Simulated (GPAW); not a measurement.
# Optical response of TlCl

Wanted: where TlCl starts to absorb, how strongly, and its refractive index. The cell comes from an older database entry, whose edges can differ from later determinations, mostly by under a per cent.

Program: GPAW 26.7.0. Level of theory: DFT, PBE, plane-wave PAW (GPAW data sets), scalar-relativistic, RPA, optical limit. Results are calculated unless marked as measured.

The database entry behind the starting cell differs from later determinations by our own check (0.1 to 0.3 % short, probably kX units), so it need not match the best structure at ambient conditions.

**1. Set-up**

It takes space group Pm-3m (No. 221, cubic). The conventional cell has a = 3.834 Å, b = 3.834 Å, c = 3.834 Å, α = 90.00°, β = 90.00°, γ = 90.00°. Nearest to Tl lie 8 Cl at 3.32 Å. Nearest to Cl lie 8 Tl at 3.32 Å. Farther neighbours and most contacts between anions are not listed.

Coordinates:

```xyz
2
Lattice="3.8340 0.0000 0.0000 0.0000 3.8340 0.0000 0.0000 0.0000 3.8340" Properties=species:S:1:pos:R:3 pbc="T T T"
Tl    0.0000    0.0000    0.0000
Cl    1.9170    1.9170    1.9170
```

**2. Dielectric function, RPA**

Transitions between filled and empty bands, summed over the zone, give the optical response, so mesh, band count and broadening shape it.

The induced potential is part of this response.

df.py

```python
from gpaw.response.df import DielectricFunction

df = DielectricFunction('full.gpw', frequencies={'type': 'nonlinear', 'domega0': 0.03, 'omega2': 8},
                        ecut=50,
                        eta=0.15,
                        nbands=38,
                        txt='df.txt')
for direction in ['x']:
    df.get_dielectric_function(xc='RPA', direction=direction, filename=f'df_{direction}.csv')
```

Started as:

```sh
$ OMP_NUM_THREADS=1 python df.py
```

Numbers of over 12 decimals in the logs are rounded to 6 here.

Log:

```text
Using integrator: PointIntegrator
NonLinearFrequencyDescriptor(from 0.000 to 50.231 eV, 466 points)
Nonperiodic BCs:  [False False False]
Using integrator: PointIntegrator
NonLinearFrequencyDescriptor(from 0.000 to 50.231 eV, 466 points)
Nonperiodic BCs:  [False False False]

Calculating chi0 body with:
    Ground state adapter containing:
    Number of spins: 1
    Number of kpoints: 729
    Number of irreducible kpoints: 35
    Number of completely occupied states: 10
    Number of partially occupied states: 10

    Linear response parametrization:
    q_c: [0.0, 0.0, 0.0]
    Number of frequency points: 466
    Planewave cutoff: 50.0
    Number of bands: 38
    Number of planewaves: 33
    Broadening (eta): 0.15

Integrating chi0 body.

Symmetries of q_c:
    Direct symmetries (Uq -> q): 48
    Indirect symmetries (TUq -> q): 0
In total 48 allowed symmetries.

35 groups of equivalent kpoints. 95.198903% reduction.

Integral kind: spectral function

Calculating chi0 optical extensions with:
    Ground state adapter containing:
    Number of spins: 1
    Number of kpoints: 729
    Number of irreducible kpoints: 35
    Number of completely occupied states: 10
    Number of partially occupied states: 10

    Linear response parametrization:
    Number of frequency points: 466
    Planewave cutoff: 50.0
    Number of bands: 38
    Number of planewaves: 33
    Broadening (eta): 0.15
Integrating chi0 head and wings.

Symmetries of q_c:
    Direct symmetries (Uq -> q): 48
    Indirect symmetries (TUq -> q): 0
In total 48 allowed symmetries.

35 groups of equivalent kpoints. 95.198903% reduction.

Integral kind: spectral function wings
```

Run time: 6 s. Hardware: 1 thread of Arm Neoverse V1, shared host; peak memory 0.24 GiB.

Read-outs, printed or worked out from the files:

| Item | Value |
| --- | --- |
| electronic dielectric constant ε∞, mean over x, y and z (by symmetry where fewer were run) | 4.979 |
| main peak of Im epsilon, first axis | 5.342 eV |

Some rows of df_x.csv (energy; Re and Im without local fields; Re and Im with them):

```text
0.000000, 5.753201, 0.000000, 4.978673, 0.000000
0.429336, 5.787791, 0.024619, 5.008047, 0.020919
0.878195, 5.903867, 0.054741, 5.106780, 0.046634
1.347938, 6.138129, 0.100208, 5.306824, 0.085851
1.840057, 6.593064, 0.203953, 5.698573, 0.176976
2.356191, 7.165494, 0.857705, 6.184357, 0.766080
2.898142, 7.047734, 1.651742, 6.031547, 1.490300
3.467895, 8.070676, 1.848107, 6.815029, 1.685859
4.067647, 8.846716, 5.504005, 7.309024, 4.722386
4.699832, 8.609398, 7.734872, 6.777722, 6.138448
5.367152, 1.094520, 11.627586, 1.584981, 9.572592
6.072622, -1.031249, 6.241079, -0.641773, 5.288167
6.819608, -0.181783, 4.335264, -0.039480, 3.338384
7.611886, 0.236623, 3.446886, 0.216925, 2.569713
8.453705, -1.066783, 2.666226, -0.515428, 2.127052
9.349861, 0.713550, 1.665115, 0.482469, 1.215577
10.305790, 0.479818, 2.548793, 0.671630, 1.625773
11.327680, -0.198690, 1.473080, 0.145257, 1.242502
12.422601, 0.625626, 1.368134, 0.606531, 1.144771
13.598673, 0.350989, 1.957339, 0.838573, 1.396655
```

Values under the direct gap are tails of Lorentzian lines. Table of Im ε, E ∥ x by photon energy; read off at these points:

```
photon energy (eV)  Im ε, E ∥ x
              0.00            0
              0.50       0.0246
              1.00       0.0551
              1.50        0.105
              2.00        0.253
              2.50        0.754
              3.00         1.35
              3.50         1.73
              4.00         4.45
              4.50         5.18
              5.00         8.92
              5.32         9.57
              5.50         8.42
              6.00         5.60
              6.50         3.60
              7.00         3.23
              7.50         2.52
              8.00         2.72
              8.50         2.07
              9.00         1.14
              9.50         1.30
             10.00         1.66
             10.50         1.88
             11.00         1.63
             11.50         1.12
             12.00        0.843
             12.50         1.04
             13.00         1.10
             13.50         1.29
```

Table of Re ε, E ∥ x by photon energy:

```csv
photon energy (eV),"Re ε, E ∥ x"
0.0,4.98
0.5,5.02
1.0,5.15
1.5,5.40
2.0,5.90
2.5,6.41
3.0,6.38
3.5,6.99
4.0,7.66
4.5,6.34
5.0,5.35
5.5,-0.251
6.0,-0.444
6.5,-0.861
7.0,-0.107
7.5,-0.128
8.0,-0.199
8.5,-0.453
9.0,-0.239
9.5,0.536
10.0,0.831
10.5,0.551
11.0,0.137
11.5,0.237
12.0,0.484
12.5,0.605
13.0,0.770
13.5,0.879
```

Table of reflectivity at normal incidence, E ∥ x by photon energy; read off at these points:

| photon energy (eV) | reflectivity at normal incidence, E ∥ x (%) |
| --- | --- |
| 0.00 | 14.5 |
| 0.50 | 14.7 |
| 1.00 | 15.1 |
| 1.50 | 15.9 |
| 2.00 | 17.4 |
| 2.50 | 19.0 |
| 3.00 | 19.4 |
| 3.50 | 21.2 |
| 4.00 | 26.4 |
| 4.50 | 26.0 |
| 5.00 | 34.1 |
| 5.50 | 40.0 |
| 6.00 | 34.6 |
| 6.50 | 32.7 |
| 7.00 | 25.7 |
| 7.32 | 27.7 |
| 7.50 | 23.4 |
| 8.00 | 24.7 |
| 8.50 | 26.2 |
| 8.83 | 28.6 |
| 9.00 | 22.8 |
| 9.50 | 9.94 |
| 10.00 | 10.4 |
| 10.50 | 13.8 |
| 11.00 | 16.7 |
| 11.50 | 12.7 |
| 12.00 | 7.23 |
| 12.50 | 7.38 |
| 13.00 | 6.50 |
| 13.50 | 7.39 |

Values under the direct gap are tails of Lorentzian lines. The loss function −Im 1/ε at q → 0, E ∥ x by energy loss; read off at these points:

```csv
energy loss (eV),"loss function −Im 1/ε at q → 0, E ∥ x"
0.000,0
0.250,4.8e-4
0.500,9.8e-4
0.750,0.00150
1.000,0.00208
1.250,0.00275
1.500,0.00359
1.750,0.00481
2.000,0.00724
2.250,0.0160
2.500,0.0181
2.750,0.0391
3.000,0.0317
3.250,0.0428
3.500,0.0334
3.750,0.0407
4.000,0.0567
4.250,0.0715
4.500,0.0773
4.750,0.0736
5.000,0.0824
5.250,0.0966
5.500,0.119
5.750,0.174
6.000,0.177
6.250,0.214
6.500,0.263
6.750,0.301
7.000,0.309
7.250,0.302
7.500,0.396
7.750,0.342
8.000,0.366
8.250,0.378
8.500,0.462
8.750,0.504
9.000,0.839
9.088,0.946
9.250,0.814
9.500,0.658
9.750,0.595
10.000,0.482
10.250,0.539
10.500,0.489
10.750,0.577
11.000,0.610
11.250,0.763
11.500,0.857
11.750,0.914
11.866,0.941
12.000,0.890
12.250,0.589
12.500,0.717
12.750,0.626
13.000,0.611
13.250,0.587
13.500,0.529
13.750,0.578
```

The refractive index n and extinction k by photon energy:

| photon energy (eV) | n | k |
| --- | --- | --- |
| 0.0 | 2.23 | 0 |
| 0.5 | 2.24 | 0.00549 |
| 1.0 | 2.27 | 0.0121 |
| 1.5 | 2.32 | 0.0225 |
| 2.0 | 2.43 | 0.0520 |
| 2.5 | 2.54 | 0.149 |
| 3.0 | 2.54 | 0.266 |
| 3.5 | 2.66 | 0.325 |
| 4.0 | 2.87 | 0.775 |
| 4.5 | 2.69 | 0.961 |
| 5.0 | 2.81 | 1.59 |
| 5.5 | 2.02 | 2.08 |
| 6.0 | 1.61 | 1.74 |
| 6.5 | 1.19 | 1.51 |
| 7.0 | 1.25 | 1.29 |
| 7.5 | 1.09 | 1.15 |
| 8.0 | 1.12 | 1.21 |
| 8.5 | 0.912 | 1.13 |
| 9.0 | 0.682 | 0.838 |
| 9.5 | 0.985 | 0.659 |
| 10.0 | 1.16 | 0.714 |
| 10.5 | 1.12 | 0.839 |
| 11.0 | 0.941 | 0.866 |
| 11.5 | 0.830 | 0.672 |
| 12.0 | 0.854 | 0.494 |
| 12.5 | 0.952 | 0.548 |
| 13.0 | 1.03 | 0.534 |
| 13.5 | 1.10 | 0.585 |

At chosen wavelengths:

```
wavelength (nm)     n      k  R (%)     1/α
           1550  2.25  0.009   14.9   13 µm
           1064  2.28  0.015   15.3  5.7 µm
            800  2.33  0.024   16.0  2.7 µm
            633  2.42  0.047   17.2  1.1 µm
            532  2.50  0.152   18.5  279 nm
            450  2.58  0.353   20.2  101 nm
            365  2.58  0.340   20.2   86 nm
```

Below the direct gap, k and the depth come from the tails of the Lorentzian lines, not from transitions.

**3. Summary of results**

* electronic dielectric constant ε∞, mean over x, y and z (by symmetry where fewer were run) (RPA): 4.98
* main peak of Im epsilon, first axis: 5.34 eV

**Reading.** At this level (PBE, RPA) TlCl has ε∞ = 4.98 and n = 2.25 at 1550 nm, and Im ε peaks at 5.3 eV. Local fields change the static value along x from 5.75 to 4.98 (-13 %). Distinct maxima of Im ε, read by a parabola through the highest points, lie at 2.79 eV (1.9), 5.34 eV (9.6), 7.82 eV (3.0) and 10.53 eV (1.9). Excitons and phonon-assisted transitions are missing; PBE gaps are as a rule too small, which pulls the onset down and ε∞ up, while the missing spin-orbit coupling works the other way with such heavy atoms. Spin-orbit coupling is left out although heavy atoms are present. The sum runs over mesh points, so small or evenly spaced maxima can still be ripples of the mesh.

[Machine, clock and banner lines and Python warnings are left out of the logs.]

[Logs are printed without paths, hosts, clocks, repeated set-up lines and the standing remarks that a program may print on its own settings, such as how far it seeks lower states.]

[Hosts, paths, dates, database ids (printed as entryN), source tags and the programs' standing remarks are cut or masked in the printed files.]
